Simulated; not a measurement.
# Lattice dynamics of CmAs (Fm-3m)

Wanted: phonon frequencies of CmAs (Fm-3m) and what follows from them.

Method: DFT PBEsol, scalar-relativistic, plane waves, PAW.

In doubt: an open 5f shell, unless half filled, can sit in one of many states (steps 2, 3, 4, 6, 7), so energies may not be the lowest and differences between runs may mislead; warnings of the run leave room for a lower electronic state (step 3), so energies may not be the lowest and differences between runs may mislead.

### 1. The structure

Symmetry: Fm-3m, No. 225, cubic system. The conventional cell has a = 5.901 Å, b = 5.901 Å, c = 5.901 Å, α = 90.00°, β = 90.00°, γ = 90.00°. Nearest to Cm lie 6 As at 2.95 Å. Nearest to As lie 6 Cm at 2.95 Å. Farther neighbours are not listed.

### 2. A magnetic order at the starting cell, 2 atoms

Phonons depend on the magnetic state, so simple orders are compared first, at the starting cell. This run starts ferromagnetic.

Input file input.yaml:

```yaml
crystal:
  lattice:
    - [0.0, 2.9505, 2.9505]
    - [2.9505, 0.0, 2.9505]
    - [2.9505, 2.9505, 0.0]
  atoms:
    - { symbol: Cm, position: [0.5, 0.5, 0.5], spin: 7.0 }
    - { symbol: As, position: [0.0, 0.0, 0.0] }
kpoints:
  mp_grid: { grid: [8, 8, 8] }
hamiltonian:
  xc: pbesol
scf:
  occupations: { method: gaussian, width: 0.05 }
  max_iter: 100
output:
  forces: true
  stress: true
  eigenvalues: true
  populations: true
magnetization:
  spin_polarized: true
```

Run with:

```bash
dft run input.yaml --threads 4 --pin off --max-ram 16384MiB --backend cpu --events-out ev --progress --plain --runs-dir out
```

Numbers of over 12 decimals in the logs are rounded to 6 here.

The log of the run:

```text
Cm: projections on atomic orbitals take those of the free atom [Xe 4f14 5d10] 5f7 6s2 6p6 6d1 7s2, of charge +0.00 (hamiltonian.pseudopotentials.projection_atoms); the dataset's partial waves leave at most 1.5e-4 of an orbital's norm unspanned inside its sphere
Engine: dft, aarch64-unknown-linux-gnu
Pseudopotentials: kind: paw
[...]
k-point 2 ↑: bands = [... 13 lower, 10.1301, 10.2177, 10.2177, 10.3161, 11.0031, 11.7933, 11.7933, 14.8618, ... 3 higher]
  k-point 28 ↓: bands = [... 13 lower, 13.7089, 13.7089, 13.9498, 13.9498, 14.0443, 14.0942, 14.2555, 16.7975, ... 3 higher]
--- Löwdin populations: 2 sites ---
  site symbol       q [e]    m [muB]
     0     Cm     17.7572     7.1024
     1     As     15.2091    -0.1436
  spilling = 0.001021 (of n_electrons = 33.000000)
[key lines of the parts left out:]
SCF converged after 11 iterations
Magnetization: 6.9671 μB (19.9835 up, 13.0165 down)
Free energy (F): -20809.458111 eV
Fermi energy:    12.929681 eV
P = ⅓ Tr σ = -2.8320 GPa (-28.320 kbar)
```

It took 2.7 s on 4 threads of Arm Neoverse V2, shared host; peak memory 0.43 GiB; 6.7 s of CPU time.

Numbers from this step:

```
magnetization          : 6.967 μB
absolute magnetization : 7.132 μB
site moments           : 6.692, -0.07879 μB
pressure               : -2.832 GPa
volume per atom        : 25.69 Å³
gap on the k-mesh      : 0 eV
```

The cell carries a net spin moment of 6.97 μB and an absolute one of 7.13 μB.

### 3. A magnetic order at the starting cell, 4 atoms

Phonons depend on the magnetic state, so simple orders are compared first, at the starting cell. This run starts antiferromagnetic, q = (0.5, 0.5, 0.5).

System of this step: CmAs (Fm-3m). Symmetry: Fm-3m, No. 225, cubic system. Conventional cell: a = 5.901 Å, b = 5.901 Å, c = 5.901 Å, α = 90.00°, β = 90.00°, γ = 90.00°. Nearest to Cm lie 6 As at 2.95 Å. As has 6 Cm at 2.95 Å nearest. Farther neighbours are not listed.

input.yaml, the sections that differ from step 2:

```yaml
crystal:
  lattice:
    - [2.9505, 0.0, -2.9505]
    - [2.9505, -2.9505, 0.0]
    - [-2.9505, -2.9505, -5.901]
  atoms:
    - { symbol: Cm, position: [0.5, 0.25, 0.75], spin: -7.0 }
    - { symbol: Cm, position: [0.5, 0.75, 0.25], spin: 7.0 }
    - { symbol: As, position: [0.0, 0.5, 0.5] }
    - { symbol: As, position: [0.0, 0.0, 0.0] }
kpoints:
  mp_grid: { grid: [9, 9, 9] }
# hamiltonian, scf, output, magnetization: as in step 2
```

The log of the run:

```text
[...]
Crystal: 4 atoms, lattice volume = 102.742 Å³
Basis set: ecut = 420 eV, 1973 PW (Γ), exchange–correlation on 60×60×100 points (8 copies of the dense FFT grid, shifted against one another)
Bands: 48, of which v1, the nominal top of the filled ones, is band 33 counted from 1 (32 counted from 0)
Symmetry: 12 space group operations
[...]
k-point 84 ↓: bands = [... 29 lower, 10.8756, 11.0286, 11.2231, 11.2765, 13.7778, 13.8526, 13.9100, 13.9593, ... 11 higher]
--- Löwdin populations: 4 sites ---
  site symbol       q [e]    m [muB]
     0     Cm     17.7469    -6.9618
     1     Cm     17.7469     6.9618
     2     As     15.2171    -0.0000
     3     As     15.2171    -0.0000
  spilling = 0.001091 (of n_electrons = 66.000000)
[key lines of the parts left out:]
SCF converged after 10 iterations
Magnetization: 0.0000 μB (33.0000 up, 33.0000 down)
Free energy (F): -41618.895207 eV
Fermi energy:    12.647951 eV
P = ⅓ Tr σ = -2.5792 GPa (-25.792 kbar)
```

The job ended after 11 s (4 threads; peak memory 0.85 GiB; 42 s of CPU time).

The cell carries a net spin moment of 0.00 μB and an absolute one of 13.98 μB, so the moments cancel.

### 4. A magnetic order at the starting cell, 4 atoms (run 2)

Phonons depend on the magnetic state, so simple orders are compared first, at the starting cell. This run starts antiferromagnetic, q = (0.5, 0.5, 0).

input.yaml, the sections that differ from step 3:

```yaml
crystal:
  lattice:
    - [2.9505, -2.9505, 0.0]
    - [-2.9505, -2.9505, 0.0]
    - [0.0, 0.0, -5.901]
  atoms:
    - { symbol: Cm, position: [0.5, 0.5, 0.0], spin: -7.0 }
    - { symbol: Cm, position: [0.0, 0.0, 0.5], spin: 7.0 }
    - { symbol: As, position: [0.5, 0.5, 0.5] }
    - { symbol: As, position: [0.0, 0.0, 0.0] }
kpoints:
  mp_grid: { grid: [8, 8, 6] }
# hamiltonian, scf, output, magnetization: as in step 3
```

The log of the run:

```text
[...]
Crystal: 4 atoms, lattice volume = 102.742 Å³
Basis set: ecut = 420 eV, 1963 PW (Γ), exchange–correlation on 60×60×80 points (8 copies of the dense FFT grid, shifted against one another)
Bands: 48, of which v1, the nominal top of the filled ones, is band 33 counted from 1 (32 counted from 0)
Symmetry: 16 space group operations
[...]
k-point 59 ↓: bands = [... 29 lower, 11.0060, 11.0131, 11.0131, 11.1304, 13.6432, 13.6432, 13.9779, 13.9779, ... 11 higher]
--- Löwdin populations: 4 sites ---
  site symbol       q [e]    m [muB]
     0     Cm     17.7570    -6.9679
     1     Cm     17.7570     6.9679
     2     As     15.2084    -0.0750
     3     As     15.2084     0.0750
  spilling = 0.001049 (of n_electrons = 66.000000)
[key lines of the parts left out:]
SCF converged after 9 iterations
Magnetization: 0.0000 μB (33.0000 up, 33.0000 down)
Free energy (F): -41618.917802 eV
Fermi energy:    12.810522 eV
P = ⅓ Tr σ = -2.8675 GPa (-28.675 kbar)
```

The job ended after 8 s (4 threads; peak memory 0.73 GiB).

The cell carries a net spin moment of 0.00 μB and an absolute one of 13.96 μB, so the moments cancel.

### 5. The orders compared

An antiferromagnetic start is carried into the relaxation if it ends more than 3 meV per atom below the ferromagnetic start.

Numbers from this step:

| Item | Value |
| --- | --- |
| start carried on | ferromagnetic |

Orders, by row:

```csv
starting order,atoms,energy from the first start (meV/atom),largest moment (μB),gap on mesh (eV),net moment of the cell (μB),order kept
ferromagnetic,2,0,6.69,0,6.97,yes
"antiferromagnetic, q = (0.5, 0.5, 0.5)",4,5.2,6.65,0,0,yes
"antiferromagnetic, q = (0.5, 0.5, 0)",4,-0.5,6.64,0,0,yes
```

The start carried on is the ferromagnetic one.

### 6. Relaxation

The volume is held at the value of the starting cell, and symmetry leaves nothing else free, so this is a single point.

System of this step: CmAs (Fm-3m). Symmetry: Fm-3m, No. 225, cubic system. Conventional cell: a = 5.901 Å, b = 5.901 Å, c = 5.901 Å, α = 90.00°, β = 90.00°, γ = 90.00°. Nearest to Cm lie 6 As at 2.95 Å. Nearest to As lie 6 Cm at 2.95 Å. Farther neighbours are not listed.

Input file input.yaml:

```yaml
crystal:
  lattice:
    - [0.0, 2.9505, 2.9505]
    - [2.9505, 0.0, 2.9505]
    - [2.9505, 2.9505, 0.0]
  atoms:
    - { symbol: Cm, position: [0.5, 0.5, 0.5], spin: 7.36 }
    - { symbol: As, position: [0.0, 0.0, 0.0] }
kpoints:
  mp_grid: { grid: [12, 12, 12] }
hamiltonian:
  xc: pbesol
scf:
  occupations: { method: gaussian, width: 0.1 }
output:
  forces: true
  stress: true
  eigenvalues: true
  populations: true
  write_density: true
  write_potential: true
  elf: true
  volumetric_format: npy
magnetization:
  spin_polarized: true
```

The log of the run:

```text
[...]
Crystal: 2 atoms, lattice volume = 51.371 Å³
Basis set: ecut = 420 eV, 965 PW (Γ), exchange–correlation on 60×60×60 points (8 copies of the dense FFT grid, shifted against one another)
Bands: 25, of which v1, the nominal top of the filled ones, is band 17 counted from 1 (16 counted from 0)
Symmetry: 48 space group operations
[...]
k-points: 72 of 1728
[...]
Starting moments: Σ|m| = 7.36 μB on 1 of 2 sites
[...]
SCF iter   1: F=—  HF=-20809.881353 eV  |F-HF|=—  |Δ(HF+E_count)|=         —  Δρ=2.52e-2 (↑2.52e-2 ↓2.20e-2)  dr2=1.51e0  dr2_m=1.90e-2  M=6.932 μB ∫|m|=7.085 μB  β_m=0.30  ethr=3.10e-3  ⟨swp⟩=5.3  Hψ=13140  notcnv=0
[...]
SCF iter  11: F=-20809.461565 eV  HF=-20809.461565 eV  |F-HF|=9.08e-9  |Δ(HF+E_count)|=   8.40e-8  Δρ=2.76e-6 (↑2.69e-6 ↓2.76e-6)  dr2=1.97e-8  dr2_m=1.63e-10  M=6.963 μB ∫|m|=7.134 μB  ethr=2.73e-10  ⟨swp⟩=10.3  Hψ=21693  notcnv=0
SCF 1 converged in 11 iterations: F = -20809.461565 eV  dr2 = 1.97e-8
[...]
SCF converged after 11 iterations
Magnetization: 6.9633 μB (19.9817 up, 13.0183 down)
Absolute magnetization: 7.1301 μB (∫|ρ↑−ρ↓|, with the PAW one-centre terms)
[...]
Per-site moments (μB) at R_I (Å): [(6.690286, 1.217081), (-0.079660, 1.217081)]
Free energy (F): -20809.461565 eV
[...]
Internal energy: -20809.459643 eV  (E = F + TS)
E sigma→0 (E₀):  -20809.460604 eV
Entropy (-TS):   -0.001921 eV (-0.961 meV/atom)
Fermi energy:    12.957699 eV
[...]
--- Stress (GPa, compression-positive) ---
       -2.842565       0.000000       0.000000
        0.000000      -2.842565      -0.000000
        0.000000      -0.000000      -2.842565
  P = ⅓ Tr σ = -2.8426 GPa (-28.426 kbar)
--- Band table (eV; the first three rows and the last of 144) ---
  k-point 0 ↑: bands = [... 13 lower, 10.0880, 10.3149, 10.3149, 10.3149, 13.9917, 13.9917, 13.9917, 14.0659, ... 4 higher]
  k-point 1 ↑: bands = [... 13 lower, 10.0938, 10.3004, 10.3004, 10.3154, 12.9803, 13.3329, 13.3329, 14.2381, ... 4 higher]
  k-point 2 ↑: bands = [... 13 lower, 10.1100, 10.2639, 10.2639, 10.3168, 11.8637, 12.5065, 12.5065, 14.5771, ... 4 higher]
  k-point 71 ↓: bands = [... 13 lower, 13.7102, 13.7102, 13.9516, 13.9516, 14.0463, 14.0962, 14.2571, 16.7973, ... 4 higher]
--- Löwdin populations: 2 sites ---
  site symbol       q [e]    m [muB]
     0     Cm     17.7577     7.1001
     1     As     15.2086    -0.1450
  spilling = 0.001022 (of n_electrons = 33.000000)
```

It took 3.9 s on 4 threads; peak memory 0.51 GiB.

This step gave:

- magnetization: 6.963 μB
- absolute magnetization: 7.130 μB
- site moments: 6.690, -0.07966 μB
- pressure: -2.843 GPa

Spin density in the ac plane of the conventional cell at fractional y = 0.000, with atoms of Cm and As within 0.2 Å of it.

Ten even steps from '0' (-0.02 × 1e0 e/Å³) to '9' (8.38 × 1e0 e/Å³), each cell a mean:
```
0000001573000000
0000000121000000
0000000000000000
0000000000000000
0000000000000000
0000000000000000
4100000000000013
9400000000000027
7300000000000015
2100000000000001
0000000000000000
0000000000000000
0000000000000000
0000000000000000
0000001341000000
0000002794000000
```
Columns run along a (5.9 Å), rows up along c (5.9 Å), edges of the conventional cell, whose origin can differ from the input's. Atoms in or near the plane, at fractional coordinates: Cm at (0.50, 0.00), Cm at (0.00, 0.50), As at (0.00, 0.00), As at (0.50, 0.50).

Electrostatic potential energy in the ac plane of the conventional cell at fractional y = 0.000, with atoms of Cm and As within 0.2 Å of it. With pseudopotentials it is smooth inside the atoms' cores, unlike the true potential.

Values in eV, 16 rows by 16 columns, each cell a mean:
```
 23   7  -1  11   9  -7 -33 -57 -61 -44 -19   5  11   5  -1  19
  1  -2   6  13  12   2 -18 -33 -36 -26  -6   9  13  10   0  -1
  4   8  13  15  14  10   2  -7 -10  -2   7  12  15  14  10   5
 11  12  14  15  15  14  12   9   9  10  13  15  15  15  13  11
  3   7  11  14  15  15  13  11  10  12  14  15  15  12   9   5
-22 -13   2  11  14  13   6  -1  -1   2  11  14  13   7  -6 -19
-49 -34 -13   7  12   8  -2   7  12   0   2  12  10  -2 -26 -44
-63 -49 -22   3  11   4   1  23  25  12  -1  10   9 -10 -36 -61
-61 -44 -19   5  11   5  -1  19  23   7  -1  11   9  -7 -33 -57
-36 -26  -6   9  13  10   0  -1   1  -2   6  13  12   2 -18 -33
-10  -2   7  12  15  14  10   5   4   8  13  15  14  10   2  -7
  9  10  13  15  15  15  13  11  11  12  14  15  15  14  12   9
 10  12  14  15  15  12   9   5   3   7  11  14  15  15  13  11
 -1   2  11  14  13   7  -6 -19 -22 -13   2  11  14  13   6  -1
 12   0   2  12  10  -2 -26 -44 -49 -34 -13   7  12   8  -2   7
 25  12  -1  10   9 -10 -36 -61 -63 -49 -22   3  11   4   1  23
```
Columns run along a (5.9 Å; values clipped at the 3rd and 97th percentile), rows up along c (5.9 Å), edges of the conventional cell, whose origin can differ from the input's. Atoms in or near the plane, at fractional coordinates: Cm at (0.50, 0.00), Cm at (0.00, 0.50), As at (0.00, 0.00), As at (0.50, 0.50).

ELF in the ac plane of the conventional cell at fractional y = 0.000, with atoms of Cm and As within 0.2 Å of it. It is the smooth field of the valence electrons, not physical close to the nuclei.

Values, 16 rows by 16 columns, each cell a mean:
```
0.23 0.45 0.66 0.56 0.25 0.44 0.55 0.37 0.31 0.49 0.55 0.28 0.40 0.66 0.56 0.29
0.53 0.63 0.68 0.54 0.20 0.29 0.52 0.55 0.55 0.57 0.42 0.18 0.37 0.65 0.66 0.56
0.66 0.66 0.63 0.43 0.15 0.13 0.29 0.44 0.47 0.37 0.18 0.11 0.30 0.57 0.65 0.66
0.41 0.38 0.33 0.23 0.15 0.15 0.20 0.25 0.26 0.22 0.17 0.15 0.20 0.30 0.37 0.40
0.31 0.23 0.13 0.11 0.23 0.43 0.54 0.56 0.57 0.55 0.50 0.34 0.15 0.11 0.18 0.28
0.56 0.49 0.29 0.13 0.33 0.63 0.68 0.66 0.64 0.67 0.67 0.50 0.17 0.18 0.42 0.55
0.45 0.54 0.49 0.23 0.38 0.66 0.63 0.45 0.38 0.54 0.67 0.55 0.22 0.37 0.57 0.49
0.22 0.45 0.56 0.31 0.41 0.66 0.53 0.23 0.22 0.38 0.64 0.57 0.26 0.47 0.55 0.31
0.31 0.49 0.55 0.28 0.40 0.66 0.56 0.29 0.23 0.45 0.66 0.56 0.25 0.44 0.55 0.37
0.55 0.57 0.42 0.18 0.37 0.65 0.66 0.56 0.53 0.63 0.68 0.54 0.20 0.29 0.52 0.55
0.47 0.37 0.18 0.11 0.30 0.57 0.65 0.66 0.66 0.66 0.63 0.43 0.15 0.13 0.29 0.44
0.26 0.22 0.17 0.15 0.20 0.30 0.37 0.40 0.41 0.38 0.33 0.23 0.15 0.15 0.20 0.25
0.57 0.55 0.50 0.34 0.15 0.11 0.18 0.28 0.31 0.23 0.13 0.11 0.23 0.43 0.54 0.56
0.64 0.67 0.67 0.50 0.17 0.18 0.42 0.55 0.56 0.49 0.29 0.13 0.33 0.63 0.68 0.66
0.38 0.54 0.67 0.55 0.22 0.37 0.57 0.49 0.45 0.54 0.49 0.23 0.38 0.66 0.63 0.45
0.22 0.38 0.64 0.57 0.26 0.47 0.55 0.31 0.22 0.45 0.56 0.31 0.41 0.66 0.53 0.23
```
Columns run along a (5.9 Å), rows up along c (5.9 Å), edges of the conventional cell, whose origin can differ from the input's. Atoms in or near the plane, at fractional coordinates: Cm at (0.50, 0.00), Cm at (0.00, 0.50), As at (0.00, 0.00), As at (0.50, 0.50).

### 7. Tight relaxation

Symmetry and the fixed volume leave nothing to relax, so a single point is run, using the mesh and the filling of the phonon run that follows.

Edit input.yaml of step 6 so:

```diff
@@ -13,3 +13,3 @@
 scf:
-  occupations: { method: gaussian, width: 0.1 }
+  occupations: { method: gaussian, width: 0.15 }
 output:
```

The log of the run:

```text
[...]
Crystal: 2 atoms, lattice volume = 51.371 Å³
Basis set: ecut = 420 eV, 965 PW (Γ), exchange–correlation on 60×60×60 points (8 copies of the dense FFT grid, shifted against one another)
Bands: 25, of which v1, the nominal top of the filled ones, is band 17 counted from 1 (16 counted from 0)
Symmetry: 48 space group operations
[...]
k-point 2 ↑: bands = [... 13 lower, 10.1111, 10.2649, 10.2649, 10.3178, 11.8642, 12.5068, 12.5068, 14.5779, ... 4 higher]
  k-point 71 ↓: bands = [... 13 lower, 13.7102, 13.7102, 13.9518, 13.9518, 14.0464, 14.0965, 14.2574, 16.7965, ... 4 higher]
--- Löwdin populations: 2 sites ---
  site symbol       q [e]    m [muB]
     0     Cm     17.7583     7.0970
     1     As     15.2080    -0.1462
  spilling = 0.001023 (of n_electrons = 33.000000)
[key lines of the parts left out:]
SCF converged after 12 iterations
Magnetization: 6.9590 μB (19.9795 up, 13.0205 down)
Free energy (F): -20809.462754 eV
Fermi energy:    12.955953 eV
P = ⅓ Tr σ = -2.8585 GPa (-28.585 kbar)
```

Elapsed: 3.9 s, on 4 threads; peak memory 0.51 GiB; 14 s of CPU time.

This step gave:

```yaml
magnetization: 6.959 μB
absolute_magnetization: 7.128 μB
site_moments: 6.689, -0.08063 μB
pressure: -2.859 GPa
```

Spin density in the ac plane of the conventional cell at fractional y = 0.000, with atoms of Cm and As within 0.2 Å of it.

Values in units of 1e0 e/Å³, 16 rows by 16 columns, each cell a mean:
```
0.0 0.0 0.0 0.0 0.0 0.2 1.4 5.0 6.5 2.8 0.5 0.1 0.0 0.0 0.0 0.0
0.0 0.0 0.0 0.0 0.0 0.1 0.5 1.4 1.8 0.8 0.2 0.0 0.0 0.0 0.0 0.0
0.0 0.0 0.0 0.0 0.0 0.0 0.1 0.2 0.3 0.2 0.1 0.0 0.0 0.0 0.0 0.0
0.0 0.0 0.0 0.0 0.0 0.0 0.0 0.0 0.0 0.0 0.0 0.0 0.0 0.0 0.0 0.0
0.1 0.1 0.0 0.0 0.0 0.0 0.0 0.0 0.0 0.0 0.0 0.0 0.0 0.0 0.0 0.1
0.7 0.4 0.1 0.0 0.0 0.0 0.0 0.0 0.0 0.0 0.0 0.0 0.0 0.1 0.2 0.5
3.5 1.6 0.4 0.1 0.0 0.0 0.0 0.0 0.0 0.0 0.0 0.0 0.0 0.2 0.8 2.8
8.4 3.5 0.7 0.1 0.0 0.0 0.0 0.0 0.0 0.0 0.0 0.0 0.0 0.3 1.8 6.5
6.5 2.8 0.5 0.1 0.0 0.0 0.0 0.0 0.0 0.0 0.0 0.0 0.0 0.2 1.4 5.0
1.8 0.8 0.2 0.0 0.0 0.0 0.0 0.0 0.0 0.0 0.0 0.0 0.0 0.1 0.5 1.4
0.3 0.2 0.1 0.0 0.0 0.0 0.0 0.0 0.0 0.0 0.0 0.0 0.0 0.0 0.1 0.2
0.0 0.0 0.0 0.0 0.0 0.0 0.0 0.0 0.0 0.0 0.0 0.0 0.0 0.0 0.0 0.0
0.0 0.0 0.0 0.0 0.0 0.0 0.0 0.1 0.1 0.1 0.0 0.0 0.0 0.0 0.0 0.0
0.0 0.0 0.0 0.0 0.0 0.1 0.2 0.5 0.7 0.4 0.1 0.0 0.0 0.0 0.0 0.0
0.0 0.0 0.0 0.0 0.0 0.2 0.8 2.8 3.5 1.6 0.4 0.1 0.0 0.0 0.0 0.0
0.0 0.0 0.0 0.0 0.0 0.3 1.8 6.5 8.4 3.5 0.7 0.1 0.0 0.0 0.0 0.0
```
Columns run along a (5.9 Å), rows up along c (5.9 Å), edges of the conventional cell, whose origin can differ from the input's. Atoms in or near the plane, at fractional coordinates: Cm at (0.50, 0.00), Cm at (0.00, 0.50), As at (0.00, 0.00), As at (0.50, 0.50).

ELF in the ac plane of the conventional cell at fractional y = 0.000, with atoms of Cm and As within 0.2 Å of it. It is the smooth field of the valence electrons, not physical close to the nuclei.

Ten even steps from '_' (0.11) to '@' (0.68), each cell a mean:
```
::++@@##::++##==--**##::++@@##--
##@@@@##..--######%%++..==@@@@##
@@@@@@++____--++**==..__--%%@@@@
++==--::____..::::....__..--==++
--::____::++########**--____..::
##**--__--@@@@@@@@@@@@**....++##
++##**::==@@@@++==##@@##..==%%**
::++##--++@@##::..==@@##::**##--
--**##::++@@##--::++@@##::++##==
##%%++..==@@@@####@@@@##..--####
**==..__--%%@@@@@@@@@@++____--++
::....__..--==++++==--::____..::
####**--____..::--::____::++####
@@@@@@**....++####**--__--@@@@@@
==##@@##..==%%**++##**::==@@@@++
..==@@##::**##--::++##--++@@##::
```
Columns run along a (5.9 Å), rows up along c (5.9 Å), edges of the conventional cell, whose origin can differ from the input's. Atoms in or near the plane, at fractional coordinates: Cm at (0.50, 0.00), Cm at (0.00, 0.50), As at (0.00, 0.00), As at (0.50, 0.50).

Valence density in the ac plane of the conventional cell at fractional y = 0.000, with atoms of Cm and As within 0.2 Å of it. It is the smooth field of the valence electrons, not physical close to the nuclei.

Ten steps, logarithmic in the rise over the least value, from '_' (0 e/Å³) to '@' (25 e/Å³), each cell a mean:
```
@@**--....--++####**==....::==%%
++--....__..==++++==::..__..::==
::....______..----::..______..::
..____________....____________..
::..________........________....
==--..____....----::..____..::==
**++--..__..--**##++::..__::==**
%%**==::..::++@@@@##--....--++##
##**==....::==%%@@**--....--++##
++==::..__..::==++--....__..==++
--::..______..::::....______..--
..____________....____________..
....________....::..________....
--::..____..::====--..____....--
##++::..__::==****++--..__..--**
@@##--....--++##%%**==::..::++@@
```
Columns run along a (5.9 Å), rows up along c (5.9 Å), edges of the conventional cell, whose origin can differ from the input's. Atoms in or near the plane, at fractional coordinates: Cm at (0.50, 0.00), Cm at (0.00, 0.50), As at (0.00, 0.00), As at (0.50, 0.50).

The forces vanish by symmetry. The volume is held at 25.69 Å³/atom, so a pressure of -2.86 GPa remains at this level.

(Continued in part 2 of 2.)

[Logs are printed without paths, hosts, clocks, repeated set-up lines and the standing remarks that a program may print on its own settings, such as how far it seeks lower states.]

[Hosts, paths, dates, database ids (printed as entryN), source tags and the programs' standing remarks are cut or masked in the printed files.]
